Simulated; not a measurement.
```xyz
8
Lattice="5.893 0.000 0.000 0.000 5.490 0.000 0.000 0.000 4.753" Properties=species:S:1:pos:R:3 pbc="T T T" subject="PbO (Massicot): band gap by G0W0 on HSE06" method="G0W0 on HSE06, plane waves, PAW; PAW set soft_1 (and 1 further level or step)" program="unnamed code" settings_of_one_run="cutoff 420 eV, 4×4×4 k-mesh, PAW set soft 1, empty bands 459, screening cutoff 120 eV, screening contour deformation, QP bands (v2, c2)" cost="2 runs, 4.3 min in all on 1 × NVIDIA H100 80GB HBM3 (shared by 6 runs) with 2 threads of AMD EPYC 7R13 (Zen 3), shared host (the runs of this entry)" notes="In doubt: masses and optical values from hybrid runs of this build are listed as unsure (in some of the runs), which bears on the screening that GW takes from such a start. The cell and positions come from the Crystallography Open Database and are kept as given unless a step says otherwise. Limits: no spin-orbit coupling. Two runs of this series at another level, not shown as steps, test spin-orbit coupling. r2SCAN+SOC against r2SCAN: 2.386 − 2.510 = −0.124 eV. Mesh, set of files and cutoff are the same, but the conduction bottom lies at another k point, so this need not be the shift of one pair of states. The spin-orbit run sees mesh and listed points alone, so its gap is an upper bound: the coupling can move an edge off these points, and the change over the zone, its sign included where it is small, is not known. The differences hold parts that these runs do not separate: finite bands, cutoffs and mesh, points of the zone that were not corrected, the start of G0W0, spin-orbit coupling missing from it, static nuclei, no electron-hole attraction, and what each experiment reads as the gap. How much each gives is not known from the steps shown." hse06_gap_over_mesh_and_listed_points="3.006 eV, from k = Γ to k = (0.500, 0.500, 0.350)" g0w0_hse06_gap_over_26_of_27_irreducible_mesh_points="3.413 eV, from k = Γ to k = (-0.500, -0.500, 0.250)" gw_settings="4×4×4 mesh, 459 empty bands, screening to 120 eV, PAW set soft_1 files" known_limits="finite bands, screening cutoff and k mesh; no spin-orbit coupling in G0W0"
Pb    1.354    5.427    1.188
Pb    4.539    0.064    3.565
Pb    1.354    2.809    3.565
Pb    4.539    2.682    1.188
O     5.099    0.503    1.188
O     0.794    4.987    3.565
O     5.099    2.242    3.565
O     0.794    3.249    1.188
```

[Paths, hosts, dates, memory and timing lines, banners, echoed tables and standing remarks are left out of the program output.]

[Logs are printed without paths, hosts, clocks, repeated set-up lines and the standing remarks that a program may print on its own settings, such as how far it seeks lower states.]

[Runs of the session that timed out or met a known fault of the program may be left out.]

[Cells called generated may have been cut or substituted from an entry of the Crystallography Open Database or the Materials Project.]

[Hosts, paths, dates, database ids (printed as entryN), source tags and the programs' standing remarks are cut or masked in the printed files.]
